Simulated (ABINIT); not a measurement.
# A GW run on Sr2TaGaO6 (I4/m) in ABINIT, with inputs changed, part 2 of 2

Aim: change inputs of a GW run on Sr2TaGaO6 (I4/m) and see what moves.

ABINIT 10.8.3; LDA and many-body steps on it, plane waves. Known limits of the many-body steps: not at the basis limit; no spin-orbit coupling; coarse k mesh.

So far. Step 3 (Base): The gap on the mesh goes from 3.98 eV to 5.72 eV, a correction of +1.74 eV. Step 4 (Broadening of the poles): Against G0W0 in ABINIT (2×2×2 mesh, 93 bands, screening to 87.1 eV, Godby-Needs plasmon pole), the gap moves by +0.000 eV.

### Step 6. Scissors in G

Level of this step: G0W0 on LDA, plane waves, norm-conserving pseudopotentials (ABINIT).

Input file run.abi:

```
acell 3*1.0 Angstrom
rprim 
  -2.787695000000 2.787695000000 3.947450000000
  2.787695000000 -2.787695000000 3.947450000000
  2.787695000000 2.787695000000 -3.947450000000
ntypat 4
znucl 38 73 31 8
natom 10
typat 1 1 2 3 4 4 4 4 4 4
xred 
  0.750000000000 0.250000000000 0.500000000000
  0.250000000000 0.750000000000 0.500000000000
  0.500000000000 0.500000000000 -0.000000000000
  -0.000000000000 -0.000000000000 -0.000000000000
  0.249900000000 0.249900000000 -0.000000000000
  0.750100000000 0.750100000000 -0.000000000000
  0.232700000000 0.267100000000 0.499800000000
  0.267100000000 0.767300000000 0.034400000000
  0.767300000000 0.732900000000 0.500200000000
  0.732900000000 0.232700000000 0.965600000000
pp_dirpath "pseudos"
pseudos "Sr.upf, Ta.upf, Ga.upf, O.upf"
ecut 62
ngkpt 2 2 2
nshiftk 1
shiftk 0 0 0
kptopt 1
chksymbreak 0
istwfk *1
occopt 1
irdwfk 1
optdriver 4
nband 93
gwcalctyp 0
ecutsigx 62
symsigma 1
nkptgw 1
kptgw 
  0.0000000000 0.0000000000 0.0000000000
bdgw 
  51 54
ecuteps 3.2
irdscr 1
ppmodel 1
mbpt_sciss 1.0 eV
indata_prefix "in"
outdata_prefix "out"
tmpdata_prefix "tmp"
```

Started as:

```bash
$ OMP_NUM_THREADS=1 mpirun -n 8 abinit run.abi > log
```

The log of the run:

```text
.Version 10.8.3 of ABINIT. v10.8.2 released Aug 2026.

 Symmetries : space group I4/m (# 87); Bravais tI (body-center tetrag.)
[... echo of the input left out ...]
== DATASET  1 ==================================================================
-   mpi_nproc: 8, omp_nthreads: 1 (-1 if OMP is not activated)

--- !DatasetInfo
iteration_state: {dtset: 1, }
dimensions: {natom: 10, nkpt: 4, mband: 93, nsppol: 1, nspinor: 1, nspden: 1, mpw: 19339, }
cutoff_energies: {ecut:  62.0, pawecutdg:  -1.0, }
electrons: {nelect:   1.04000000E+02, charge:   0.00000000E+00, occopt:   1.00000000E+00, tsmear:   1.00000000E-02, }

 SIGMA: Calculation of the GW corrections

 Based on a program developped by R.W. Godby, V. Olevano, G. Onida, and L. Reining.
 Incorporated in ABINIT by V. Olevano, G.-M. Rignanese, and M. Torrent.
.Using double precision arithmetic ; gwpc =  8

[... cell and pseudopotentials left out ...]
--------------------------------------------------------------------------------

 ==== K-mesh for the wavefunctions ====
 Number of points in the irreducible wedge :     4
[... list of points left out ...]
 Together with  8 symmetry operations and time-reversal symmetry
 yields     8 points in the full Brillouin Zone.

 ==== Q-mesh for screening function ====
 Number of points in the irreducible wedge :     4
[... list of points left out ...]
 Together with  8 symmetry operations and time-reversal symmetry
 yields     8 points in the full Brillouin Zone.

 vcoul_init : cutoff-mode = AUXILIARY_FUNCTION
 q-points for optical limit:   1
     1)      0.000010    0.000020    0.000030
 setmesh: FFT mesh size selected  =   120x  120x  120
          total number of points  =      1728000

 Number of electrons calculated from density =  104.0000; Expected =  104.0000
[...]
number of q-points in IBZ                           4
 number of symmetry operations                       8
 number of k-points in BZ                            8
 number of q-points in BZ                            8
 number of frequencies for dSigma/dE                 9
 frequency step for dSigma/dE [eV]                0.25
 number of omega for Sigma on real axis              0
 max omega for Sigma on real axis  [eV]           0.00
 zcut for avoiding poles [eV]                     0.10
 scissor energy [eV]                              1.00

 EPSILON^-1 parameters (SCR file):
 dimension of the eps^-1 matrix on file            255
 dimension of the eps^-1 matrix used               255
 number of plane-waves for wavefunctions         19339
 number of bands                                    93
 number of q-points in IBZ                           4
 number of frequencies                               2
 number of real frequencies                          1
 number of imag frequencies                          1

 matrix elements of self-energy operator (all in [eV])

 Perturbative Calculation

--- !SelfEnergy_ee
iteration_state: {dtset: 1, }
kpoint     : [   0.000,    0.000,    0.000, ]
spin       : 1
KS_gap     :    3.981
QP_gap     :    5.826
Delta_QP_KS:    1.845
data: !SigmaeeData |
     Band     E0 <VxcDFT>   SigX SigC(E0)      Z dSigC/dE  Sig(E)    E-E0       E
       51   6.479 -19.904 -24.671   5.127   0.789  -0.267 -19.619   0.285   6.764
       52   6.479 -19.904 -24.671   5.127   0.789  -0.267 -19.619   0.285   6.764
       53  10.460 -17.218 -12.350  -2.524   0.841  -0.190 -15.088   2.130  12.590
       54  10.460 -17.218 -12.350  -2.524   0.841  -0.190 -15.088   2.130  12.590

== END DATASET(S) ==============================================================
================================================================================

 -outvars: echo values of variables after computation  --------
           etotal      0.0000000000E+00
            nband          93
             nkpt           4
          spgroup          87
 [... the other variables as echoed above ...]

 Calculation completed.
```

Run time: 10 s. Hardware: 8 MPI ranks of AMD EPYC 9R45, shared host; peak memory 9.1 GiB.

This step gave:

* G0W0 gap on the points computed: 5.826 eV
* starting gap on the mesh: 3.981 eV
* k of the valence top: 0, 0, 0
* k of the conduction bottom: 0, 0, 0
* Z at the valence top: 0.789
* Z at the conduction bottom: 0.841
* least direct G0W0 gap on the computed points: 5.826 eV

### Step 7. No symmetry in the self-energy

Changes to run.abi since step 6:

```diff
@@ -35,3 +35,3 @@
 ecutsigx 62
-symsigma 1
+symsigma 0
 nkptgw 1
@@ -44,3 +44,2 @@
 ppmodel 1
-mbpt_sciss 1.0 eV
 indata_prefix "in"
```

The log of the run:

```text
.Version 10.8.3 of ABINIT. v10.8.2 released Aug 2026.

 Symmetries : space group I4/m (# 87); Bravais tI (body-center tetrag.)
[... echo of the input left out ...]
== DATASET  1 ==================================================================
-   mpi_nproc: 8, omp_nthreads: 1 (-1 if OMP is not activated)

--- !DatasetInfo
iteration_state: {dtset: 1, }
dimensions: {natom: 10, nkpt: 4, mband: 93, nsppol: 1, nspinor: 1, nspden: 1, mpw: 19339, }
cutoff_energies: {ecut:  62.0, pawecutdg:  -1.0, }
[...]
52   6.479 -19.904 -24.671   5.098   0.788  -0.268 -19.643   0.262   6.741
       53  10.460 -17.218 -12.350  -2.489   0.839  -0.192 -15.222   1.996  12.456
       54  10.460 -17.218 -12.350  -2.485   0.839  -0.192 -15.219   2.000  12.460

== END DATASET(S) ==============================================================
================================================================================

 -outvars: echo values of variables after computation  --------
           etotal      0.0000000000E+00
            nband          93
             nkpt           4
          spgroup          87
 [... the other variables as echoed above ...]

 Calculation completed.
```

Wall time 16 s (8 MPI ranks); peak memory 8.7 GiB.

This step gave:

```yaml
g0w0_gap_on_the_points_computed: 5.715 eV
starting_gap_on_the_mesh: 3.981 eV
k_of_the_valence_top: 0, 0, 0
k_of_the_conduction_bottom: 0, 0, 0
least_direct_g0w0_gap_on_the_computed_points: 5.715 eV
```

Against G0W0 in ABINIT (2×2×2 mesh, 93 bands, screening to 87.1 eV, Godby-Needs plasmon pole), the gap moves by −0.002 eV.

### Step 8. Another k mesh than the file's

Changes to run.abi since step 7:

```diff
@@ -23,3 +23,3 @@
 ecut 62
-ngkpt 2 2 2
+ngkpt 3 3 3
 nshiftk 1
@@ -35,3 +35,3 @@
 ecutsigx 62
-symsigma 0
+symsigma 1
 nkptgw 1
```

The log of the run:

```text
.Version 10.8.3 of ABINIT. v10.8.2 released Aug 2026.

 Symmetries : space group I4/m (# 87); Bravais tI (body-center tetrag.)
================================================================================
 Values of the parameters that define the memory need of the present run
     intxc =       0    ionmov =       0      iscf =       7    lmnmax =       8
     lnmax =       8     mgfft =      80  mpssoang =       4    mqgrid =    3051
     natom =      10  nloc_mem =       1    nspden =       1   nspinor =       1
    nsppol =       1      nsym =       8    n1xccc =    2501    ntypat =       4
    occopt =       1   xclevel =       1
-    mband =          93        mffmem =           1         mkmem =           1
       mpw =       19339          nfft =      512000          nkpt =           6
================================================================================
  Rough estimation (10% accuracy) of disk space for files :
================================================================================

--------------------------------------------------------------------------------
------------- Echo of variables that govern the present computation ------------
--------------------------------------------------------------------------------
 -outvars: echo values of preprocessed input variables --------
            acell      1.8897261259E+00  1.8897261259E+00  1.8897261259E+00 Bohr

             bdgw          51      54
      chksymbreak           0
             ecut      6.20000000E+01 Hartree
          ecuteps      3.20000000E+00 Hartree
         ecutsigx      6.20000000E+01 Hartree
          ecutwfn      6.20000000E+01 Hartree
-          fftalg         312
           irdscr           1
           irdwfk           1

              ixc       -1012
[...]
nproj     2     2     2     0
  pspatm : epsatm=   12.22067766
         --- l  ekb(1:nproj) -->
[...]
pspatm: atomic psp has been read  and splines computed

- Ta Generated using ONCVPSP code by D. R. Hamann
- 73.00000  27.00000  180309                  znucl, zion, pspdat
12 -1012 3 -1 1432                            pspcod,pspxc,lmax,lloc,mmax
     nproj     2     2     2     2
  pspatm : epsatm=   47.13858445
         --- l  ekb(1:nproj) -->
[...]
pspatm: atomic psp has been read  and splines computed

- Ga Generated using ONCVPSP code by D. R. Hamann
- 31.00000  21.00000  180309                  znucl, zion, pspdat
12 -1012 2 -1 1858                            pspcod,pspxc,lmax,lloc,mmax
     nproj     2     2     2     0
  pspatm : epsatm=   21.89818218
         --- l  ekb(1:nproj) -->
[...]
pspatm: atomic psp has been read  and splines computed

- O Generated using ONCVPSP code by D. R. Hamann
-  8.00000   6.00000  201201                  znucl, zion, pspdat
12 -1012 2 -1 926                             pspcod,pspxc,lmax,lloc,mmax
     nproj     2     2     1     0
  pspatm : epsatm=    6.24525921
         --- l  ekb(1:nproj) -->
             0    7.204246    0.988881
             1   -5.310798   -1.313052
             2   -1.033686
 pspatm: atomic psp has been read  and splines computed

   1.36187664E+04                                ecore*ucvol(ha*bohr**3)
--------------------------------------------------------------------------------

--- !ERROR
message: |
    Cannot continue, basic dimensions/parameters reported in the header do not agree with input file.
    Check consistency between the content of the WFK external file and the input file.

--- !ERROR
message: |
    Cannot continue, basic dimensions/parameters reported in the header do not agree with input file.
    Check consistency between the content of the WFK external file and the input file.

--- from the log ---
Cannot continue, basic dimensions/parameters reported in the header do not agree with input file.
    Check consistency between the content of the WFK external file and the input file.
```

Wall time 2.7 s (8 MPI ranks); peak memory 0.06 GiB.

The run stopped with an error after 2.7 s.

The program's words: Cannot continue, basic dimensions/parameters reported in the header do not agree with input file. Check consistency between the content of the WFK external file and the input file.

The fault put into this input: another k mesh than the file's.

### Step 9. The runs together

Times are wall times on 8 MPI ranks of AMD EPYC 9R45, shared host, good to a factor of about two. A run's time includes the screening step that it read.

| run | mesh | bands | screening cutoff (eV) | DFT gap (eV) | gap on the mesh (eV) | direct (eV) | ε∞ used | time |
| --- | --- | --- | --- | --- | --- | --- | --- | --- |
| base | 2×2×2 | 93 | 87.1 | 3.981 | 5.717 | 5.717 | 4.98 | 34 s |
| broadening of the poles | 2×2×2 | 93 | 87.1 | 3.981 | 5.717 | 5.717 | 4.98 | 34 s |
| smaller part of the screening matrix | 2×2×2 | 93 | 43.5 | 3.981 | 6.109 | 6.109 | 4.98 | 34 s |
| scissors in G | 2×2×2 | 93 | 87.1 | 3.981 | 5.826 | 5.826 | 4.98 | 34 s |
| no symmetry in the self-energy | 2×2×2 | 93 | 87.1 | 3.981 | 5.715 | 5.715 | 4.98 | 39 s |

### Step 10. Results

```json
{
 "base": "5.717 eV",
 "broadening of the poles": "5.717 eV",
 "smaller part of the screening matrix": "6.109 eV",
 "scissors in G": "5.826 eV",
 "no symmetry in the self-energy": "5.715 eV",
 "known limits": "not at the basis limit; no spin-orbit coupling; coarse k mesh"
}
```

In words: Broadening of the poles: no change against base (keys changed: zcut). Smaller part of the screening matrix: +0.392 eV against base (keys changed: ecuteps). Scissors in G: +0.109 eV against base (keys changed: mbpt_sciss). No symmetry in the self-energy: −0.002 eV against base (keys changed: symsigma). Bands and cutoff are finite, so the gap is not at the basis limit. The miss can reach some tenths of an eV and take either sign; the mesh is an error of its own. In the G0W0 runs levels were corrected at 1 k point alone, so a gap called «on the mesh» is the least over those, and an edge elsewhere would be missed. The 2×2×2 mesh is coarse for this cell, which bears on the long-range parts of exchange and screening. The many-body steps are scalar-relativistic: spin-orbit coupling is not in them.

[Paths, hosts, dates, memory and timing lines, banners, echoed tables and standing remarks are left out of the program output.]

[Logs are printed without paths, hosts, clocks, repeated set-up lines and the standing remarks that a program may print on its own settings, such as how far it seeks lower states.]

[Runs of the session that timed out or met a known fault of the program may be left out.]

[Hosts, paths, dates, database ids (printed as entryN), source tags and the programs' standing remarks are cut or masked in the printed files.]

[G0W0 gaps are taken among the corrected bands and points alone; a level outside them can change the order at an edge.]

[Where the unnamed code stands beside ABINIT at settings called matched, ABINIT's density can come from a denser mesh and the files from another edition; pairs whose starting gaps differed by over 0.03 eV were left out, so agreement reads better than it is.]
